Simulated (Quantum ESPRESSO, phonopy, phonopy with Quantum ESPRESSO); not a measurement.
Computed results, one entry a study.

```cif
data_alp
_symmetry_space_group_name_H-M 'F-43m'
_symmetry_Int_Tables_number 216
_cell_length_a 5.4325
_cell_length_b 5.4325
_cell_length_c 5.4325
_cell_angle_alpha 90.000
_cell_angle_beta 90.000
_cell_angle_gamma 90.000
_cell_volume 160.32
loop_
_atom_site_label
_atom_site_type_symbol
_atom_site_symmetry_multiplicity
_atom_site_Wyckoff_symbol
_atom_site_fract_x
_atom_site_fract_y
_atom_site_fract_z
_atom_site_occupancy
Al1 Al 4 a 0.00000 0.00000 0.00000 1
P1 P 4 d 0.25000 0.25000 0.75000 1
_calc_subject 'Grüneisen parameters and expansion of AlP (F-43m)'
_calc_method 'DFT LDA, scalar-relativistic, plane waves, GBRV ultrasoft pseudopotentials'
_calc_program 'Quantum ESPRESSO 7.5, phonopy with Quantum ESPRESSO 4.10.0 / 7.5 and phonopy 4.10.0'
_calc_settings_of_one_run 'cutoff 40 Ry, 6×6×6 k-mesh, fixed occupations, 2×2×2 supercell, supercell k mesh 3×3×3, displacement 0.02 Å'
_calc_notes 'The database entry behind the starting cell differs from later determinations by our own check (0.1 to 0.3 % short, probably kX units). The q-mesh is coarse, and the expansion can converge slowly with it.'
_calc_volume_expansion_coefficient_at_300_k '6.04 1e-6/K'
_calc_isothermal_bulk_modulus_at_300_k '86.47 GPa'
_calc_c_p_at_300_k '20.55 J/mol-atom/K'
_calc_grueneisen_parameter_at_300_k '0.308'
_calc_mean_mode_grueneisen_parameter_at_300_k '0.285'
```

Measured cost of this study's runs, whether or not they are used above (LDA, AlP, cutoff 40 Ry), on shared hosts:

| program | run | atoms | k-mesh | supercell | hardware | runs | wall time |
| --- | --- | --- | --- | --- | --- | --- | --- |
| Quantum ESPRESSO's pw.x | SCF | 2 | 6×6×6 | – | 8 MPI ranks of Arm Neoverse V1 | 1 | 1.3 s |
| Quantum ESPRESSO's pw.x | cell relaxation | 2 | 8×8×8 | – | 8 MPI ranks of Arm Neoverse V1 | 1 | 4.9 s |
| Quantum ESPRESSO's pw.x | SCF | 2 | 8×8×8 | – | 8 MPI ranks of Arm Neoverse V1 | 6 | 2 to 2.2 s each |
| Quantum ESPRESSO's ph.x | phonons by linear response | 2 | 8×8×8 | – | 8 MPI ranks of Arm Neoverse V1 | 6 | 18 to 20 s each |
| Quantum ESPRESSO's pw.x | SCF | 16 in the unit cell | 3×3×3 | 2×2×2 | 4 MPI ranks of Arm Neoverse V1 | 7 | 53 to 59 s each |

Each time is that of one step. Some steps read the files of earlier runs, which need not all be listed here.

[Logs are printed without paths, hosts, clocks, repeated set-up lines and the standing remarks that a program may print on its own settings, such as how far it seeks lower states.]

[Hosts, paths, dates, database ids (printed as entryN), source tags and the programs' standing remarks are cut or masked in the printed files.]

[A step with changed settings may run another functional than the one named; its input shows which.]
